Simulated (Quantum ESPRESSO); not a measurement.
Entries from a set of simulations; values are calculated unless marked as measured.

KMgF3 (Pm-3m): modes at Γ and the response to a field. The structure is cubic, space group Pm-3m (No. 221). Conventional cell: a = 3.907 Å, b = 3.907 Å, c = 3.907 Å, α = 90.00°, β = 90.00°, γ = 90.00°. Nearest to K lie 12 F at 2.76 Å. Nearest to Mg lie 6 F at 1.95 Å. Nearest to F lie 2 Mg at 1.95 Å and 4 K at 2.76 Å. Farther neighbours and most contacts between anions are not listed. The calculation used DFT LDA, scalar-relativistic, plane waves, PseudoDojo norm-conserving pseudopotentials in Quantum ESPRESSO 7.5, with cutoff 92 Ry, 8×8×8 k-mesh, fixed occupations, response threshold 1.00e-18, field response on, q point (0, 0, 0) in one of its runs. The space group after relaxation is Pm-3m. The volume per atom is 11.9 Å³, the gap on the k-mesh is 7.47 eV and the highest optical zone-centre mode (no LO-TO term) is 516.2 cm⁻¹. The lowest optical zone-centre mode is 155.4 cm⁻¹ and the highest mode moved by the LO-TO term is 598.9 cm⁻¹. The mean high-frequency dielectric constant is 2.16. The largest Born charge in size (third of the trace) is 1.99 e and the mean static dielectric constant is 6.64. The imaginary optical modes at the zone centre (no q mesh in this session) are none. At the LDA level the optical modes of KMgF3 (Pm-3m) at the zone centre (no LO-TO term) run from 155 to 516 cm⁻¹. Along the directions run, the highest mode that the macroscopic field moves lies at 599 cm⁻¹. These are harmonic frequencies at zero temperature: anharmonic shifts and linewidths and thermal expansion are left out.

Wall times in the study that this comes from, which may hold more runs than are used here (LDA, KMgF3, 5 atoms), on shared hosts:

| program | run | k-mesh | cutoff | hardware | runs | wall time |
| --- | --- | --- | --- | --- | --- | --- |
| Quantum ESPRESSO's pw.x | SCF | 4×4×4 | 92 Ry | 4 MPI ranks of Intel Xeon at 2.70GHz | 1 | 9.7 s |
| Quantum ESPRESSO's pw.x | cell relaxation | 6×6×6 | 110 Ry | 4 MPI ranks of Intel Xeon at 2.70GHz | 1 | 90 s |
| Quantum ESPRESSO's pw.x | SCF | 8×8×8 | 92 Ry | 4 MPI ranks of Intel Xeon at 2.70GHz | 1 | 24 s |
| Quantum ESPRESSO's ph.x | phonons by linear response | 8×8×8 | 92 Ry | 4 MPI ranks of Intel Xeon at 2.70GHz | 1 | 22 min |
| Quantum ESPRESSO's dynmat.x | zone-centre modes, IR and Raman | 8×8×8 | 92 Ry | 1 thread of Intel Xeon at 2.70GHz | 3 | 0.75 to 0.8 s each |
| Quantum ESPRESSO's dynmat.x | zone-centre modes, IR and Raman (altered settings) | 8×8×8 | 92 Ry | 1 thread of Intel Xeon at 2.70GHz | 1 | 0.73 s |

Each time is that of one step. Some steps read the files of earlier runs, which need not all be listed here.

[Hosts, paths, dates, database ids (printed as entryN), source tags and the programs' standing remarks are cut or masked in the printed files.]
